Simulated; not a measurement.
# Ta3N5 (Cmcm): how G0W0 depends on its starting point, part 2 of 2

One-shot GW is not self-consistent; how far does the start matter for Ta3N5 (Cmcm)?

G0W0 on several functionals, plane waves, PAW. Known limits of the many-body steps: not at the basis limit; no spin-orbit coupling.

So far. Step 2 (G0W0 on PBE): The gap on the mesh goes from 1.26 eV to 1.76 eV, a correction of +0.50 eV. Between the two edge states, bare exchange in place of the xc potential would open the gap by 7.62 eV, and correlation takes back 7.11 eV.

In doubt: masses and optical values from hybrid runs of this build are listed as unsure (step 4), which bears on the screening that GW takes from such a start.

### Step 3. G0W0 on r2SCAN

One-shot GW remembers its start. Another functional's orbitals and levels show by how much.

This step: G0W0 on r2SCAN, plane waves, PAW.

File input.yaml:

```yaml
crystal:
  lattice:
    - [1.9431, -5.1059, 0.0]
    - [1.9431, 5.1059, 0.0]
    - [0.0, 0.0, 10.2624]
  atoms:
    - { symbol: Ta, position: [0.8029, 0.1971, 0.25] }
    - { symbol: Ta, position: [0.1971, 0.8029, 0.75] }
    - { symbol: Ta, position: [0.86545, 0.13455, 0.55906] }
    - { symbol: Ta, position: [0.13455, 0.86545, 0.05906] }
    - { symbol: Ta, position: [0.13455, 0.86545, 0.44094] }
    - { symbol: Ta, position: [0.86545, 0.13455, 0.94094] }
    - { symbol: "N", position: [0.23678, 0.76322, 0.25] }
    - { symbol: "N", position: [0.76322, 0.23678, 0.75] }
    - { symbol: "N", position: [0.95299, 0.04701, 0.11949] }
    - { symbol: "N", position: [0.04701, 0.95299, 0.61949] }
    - { symbol: "N", position: [0.04701, 0.95299, 0.88051] }
    - { symbol: "N", position: [0.95299, 0.04701, 0.38051] }
    - { symbol: "N", position: [0.69138, 0.30862, 0.07378] }
    - { symbol: "N", position: [0.30862, 0.69138, 0.57378] }
    - { symbol: "N", position: [0.30862, 0.69138, 0.92622] }
    - { symbol: "N", position: [0.69138, 0.30862, 0.42622] }
kpoints:
  mp_grid: { grid: [4, 4, 2] }
hamiltonian:
  xc: r2scan
scf:
  occupations: { method: fixed }
gw:
  n_empty_bands: 849
  ecut_chi: 150.0
  qp_bands: [v4, c4]
  qp_kpoints: band_edges
  screening: { model: contour_deformation }
```

The run is started by

```bash
dft run input.yaml --threads 3 --pin off --max-ram 64512MiB --backend cuda --events-out ev --progress --plain --runs-dir out --devices 1 --max-vram 24GiB  # rebuilt from the run's record
```

Numbers of over 12 decimals in the logs are rounded to 6 here.

Output:

```text
GPUs: using 1 of 1 available (devices: 1).
[...]
GPU FFT provider: cuFFT
GPU libraries: cuBLAS 13.8.2, cuFFT 12.4.0, cuSOLVER 12.3.4
Crystal: 16 atoms, lattice volume = 203.632 Å³
Basis set: ecut = 500 eV, 5109 PW (Γ), exchange–correlation on 160×160×300 points (64 copies of the dense FFT grid, shifted against one another)
Bands: 80, of which v1, the nominal top of the filled ones, is band 64 counted from 1 (63 counted from 0)
Symmetry: 8 space group operations
[...]
k-points: 14 of 32
[...]
GPU buffer pool allocated for 120000 grid points (all kernels)
[...]
SCF iter   1: F=—  HF=-63534.127564 eV  |F-HF|=—  |Δ(HF+E_count)|=         —  Δρ=1.31e-2  dr2=3.84e-1  dr2_τ=1.48e0  ethr=1.77e-3  ⟨swp⟩=5.0  Hψ=3961  notcnv=0  defer=183
[...]
SCF iter   8: F=-63534.352776 eV  HF=-63534.352776 eV  |F-HF|=1.33e-8  |Δ(HF+E_count)|=   3.01e-7  Δρ=5.54e-6  dr2=9.49e-8  dr2_τ=1.44e-8  ethr=7.81e-11  ⟨swp⟩=12.4  Hψ=4482  notcnv=0
SCF 1 converged in 8 iterations: F = -63534.352776 eV  dr2 = 9.49e-8
[...]
NSCF: frozen V_eff on 14 k-points
[...]
G₀W₀ screening: q 1/14
[... further progress lines ...]
[...]
SCF converged after 8 iterations
Free energy (F): -63534.352776 eV
[...]
Internal energy: -63534.352776 eV  (E = F + TS)
E sigma→0 (E₀):  -63534.352776 eV
Fermi energy:    11.714369 eV
[...]
--- Band table (eV; the first three rows and the last of 14) ---
  k-point 0: bands = [... 60 lower, 10.8812, 11.1816, 11.4232, 11.7144, 13.5369, 13.8303, 14.2188, 14.5584, ... 12 higher]
  k-point 1: bands = [... 60 lower, 10.9728, 10.9728, 11.1652, 11.1652, 13.7059, 13.7059, 14.5992, 14.5992, ... 12 higher]
  k-point 2: bands = [... 60 lower, 10.7957, 10.9633, 11.1036, 11.6243, 14.0437, 14.6461, 14.7940, 14.9784, ... 12 higher]
  k-point 13: bands = [... 60 lower, 10.5070, 10.5070, 11.1057, 11.1057, 13.6557, 13.6557, 14.7747, 14.7747, ... 12 higher]
[...]
0    61     10.8812   -21.2752     2.7879   -18.3941  0.7550    10.7879    10.7881  root
     0    62     11.1816   -21.6952     2.8224   -18.8222  0.7553    11.1309    11.1309  root
     0    63     11.4232   -22.5613     2.8645   -19.6687  0.7622    11.3951    11.3951  root
     0    64     11.7144   -21.5026     2.4317   -19.0567  0.7614    11.7001    11.7001  root
     0    65     13.5369   -13.2872    -4.7581   -18.3830  0.7848    13.8761    13.8746  root
     0    66     13.8303   -13.7054    -4.6490   -18.7172  0.7815    14.1950    14.1931  root
     0    67     14.2188   -13.5237    -4.7078   -18.6035  0.7813    14.5928    14.5908  root
     0    68     14.5584   -13.2366    -5.2273   -18.8393  0.7732    14.9362    14.9337  root
[...]
13    65     13.6557   -13.4783    -4.6238   -18.4430  0.7824    13.9981    13.9965  root
    13    66     13.6557   -13.4783    -4.6238   -18.4430  0.7824    13.9981    13.9965  root
    13    67     14.7747   -13.2426    -4.5970   -18.2378  0.7780    15.1753    15.1729  root
    13    68     14.7747   -13.2426    -4.5970   -18.2378  0.7780    15.1753    15.1729  root
```

It took 63 s on 1 × NVIDIA H100 80GB HBM3 (shared by 3 runs) with 3 threads of AMD EPYC 7R13 (Zen 3), shared host; peak memory 4.3 GiB.

Numbers from this step:

```
bands summed                                 : 913
RPA ε∞ on this mesh (eigenvalues)            : 8.956, 9.037, 10.41
plane waves in the screening matrix          : 853
q-points in the mesh                         : 32
G0W0 gap on the mesh                         : 1.917 eV
k of the valence top                         : 0, 0, 0
k of the conduction bottom                   : -0.5, -0.5, 0
starting gap on the mesh                     : 1.593 eV
Z at the valence top                         : 0.7614
Z at the conduction bottom                   : 0.7878
least direct G0W0 gap on the computed points : 2.145 eV
```

Against the run with 4×4×2 mesh, 849 empty bands, screening to 150 eV on PBE, the gap moves by +0.15 eV, while the start moved by +0.33 eV.

### Step 4. G0W0 on HSE06

This step: G0W0 on HSE06, plane waves, PAW.

Edit input.yaml of step 3 so:

```diff
@@ -25,3 +25,3 @@
 hamiltonian:
-  xc: r2scan
+  xc: hse06
 scf:
```

Output:

```text
GPUs: using 1 of 1 available (devices: 1).
[...]
davidson cushion auto → on  (no smearing: the cushion is to keep the highest requested band from converging to the state above it; pin scf.eigensolver.cushion to override)
[...]
GPU FFT provider: cuFFT
GPU libraries: cuBLAS 13.8.2, cuFFT 12.4.0, cuSOLVER 12.3.4
Crystal: 16 atoms, lattice volume = 203.632 Å³
Basis set: ecut = 420 eV, 3985 PW (Γ)
[...]
0    67     14.5465   -13.0628    -4.5990   -17.7803  0.8022    14.6653    14.6651  root
     0    68     14.9564   -12.7718    -5.0562   -17.9034  0.7949    15.0319    15.0318  root
[...]
13    65     13.9404   -12.9894    -4.5196   -17.6242  0.8032    14.0557    14.0555  root
    13    66     13.9404   -12.9894    -4.5196   -17.6242  0.8032    14.0557    14.0555  root
    13    67     15.1275   -12.8000    -4.4640   -17.3926  0.7992    15.2563    15.2561  root
    13    68     15.1275   -12.8000    -4.4640   -17.3926  0.7992    15.2563    15.2561  root
[key lines of the parts left out:]
Free energy (F): -63453.117462 eV
Fermi energy:    11.349469 eV
```

Run time: 3.2 min. Hardware: 1 × NVIDIA H100 80GB HBM3 (shared by 3 runs) with 3 threads; peak memory 4.3 GiB.

This step gave:

```
bands summed                                 : 913
RPA ε∞ on this mesh (eigenvalues)            : 7.377, 7.508, 8.045
plane waves in the screening matrix          : 853
G0W0 gap on the mesh                         : 2.136 eV
k of the valence top                         : 0, 0, 0
k of the conduction bottom                   : -0.5, -0.5, 0
starting gap on the mesh                     : 2.229 eV
least direct G0W0 gap on the computed points : 2.369 eV
```

Against the run with 4×4×2 mesh, 849 empty bands, screening to 150 eV on r2SCAN, the gap moves by +0.22 eV, while the start moved by +0.64 eV.

### Step 5. The starts together

All on the 4×4×2 mesh with 849 empty bands and screening to 150 eV. Times are wall times on 1 × NVIDIA H100 80GB HBM3 (shared by 3 runs) with 3 threads of AMD EPYC 7R13 (Zen 3), shared host, good to a factor of about two.

```tsv
start	starting gap (eV)	shift (eV)	G0W0 gap (eV)	RPA ε∞ (harmonic mean)	Z (valence, conduction)	time
PBE	1.26	+0.50	1.76	11.01	0.75, 0.78	75 s
r2SCAN	1.59	+0.32	1.92	9.42	0.76, 0.79	63 s
HSE06	2.23	−0.09	2.14	7.63	0.78, 0.81	3.2 min
```

How the two edges are built up, in eV (the quasiparticle level is the starting level plus Σx plus Σc less Vxc):

```tsv
run	edge	start	Σx	Σc	Vxc	Z	QP
PBE	valence top	11.95	-21.41	2.42	-18.80	0.75	11.75
PBE	conduction bottom	13.21	-12.99	-4.69	-17.99	0.78	13.51
r2SCAN	valence top	11.71	-21.50	2.43	-19.06	0.76	11.70
r2SCAN	conduction bottom	13.31	-13.01	-4.72	-18.04	0.79	13.62
HSE06	valence top	11.35	-21.55	2.35	-19.38	0.78	11.54
HSE06	conduction bottom	13.58	-12.57	-4.61	-17.27	0.81	13.67
```

For a hybrid start, Vxc holds its share of exact exchange.

### Step 6. Outcome

* G0W0@PBE: 1.76 eV (start 1.26 eV)
* G0W0@r2SCAN: 1.92 eV (start 1.59 eV)
* G0W0@HSE06: 2.14 eV (start 2.23 eV)
* known limits: not at the basis limit; no spin-orbit coupling

**Reading.** The starting gaps span 0.97 eV and the G0W0 gaps 0.37 eV. Between PBE and HSE06, 0.37 eV of the 0.97 eV survives, 39 %. HSE06 screens less than PBE (ε∞ 7.63 against 11.01). Of the 0.37 eV by which its G0W0 gap is higher, the correlation part gives +0.15 eV, and exchange with the one-particle terms, which follow the orbitals, +0.22 eV. On HSE06 the correction is negative: that start lies above its own G0W0 value. The smallest correction, −0.09 eV, is on HSE06, the start nearest to reproducing itself. Bands and cutoff are finite, so the gap is not at the basis limit. The miss can reach some tenths of an eV and take either sign; the mesh is an error of its own. The many-body steps are scalar-relativistic: spin-orbit coupling is not in them.

[Paths, hosts, dates, memory and timing lines, banners, echoed tables and standing remarks are left out of the program output.]

[Logs are printed without paths, hosts, clocks, repeated set-up lines and the standing remarks that a program may print on its own settings, such as how far it seeks lower states.]

[Runs of the session that timed out or met a known fault of the program may be left out.]

[Cells called generated may have been cut or substituted from an entry of the Crystallography Open Database or the Materials Project.]

[Hosts, paths, dates, database ids (printed as entryN), source tags and the programs' standing remarks are cut or masked in the printed files.]
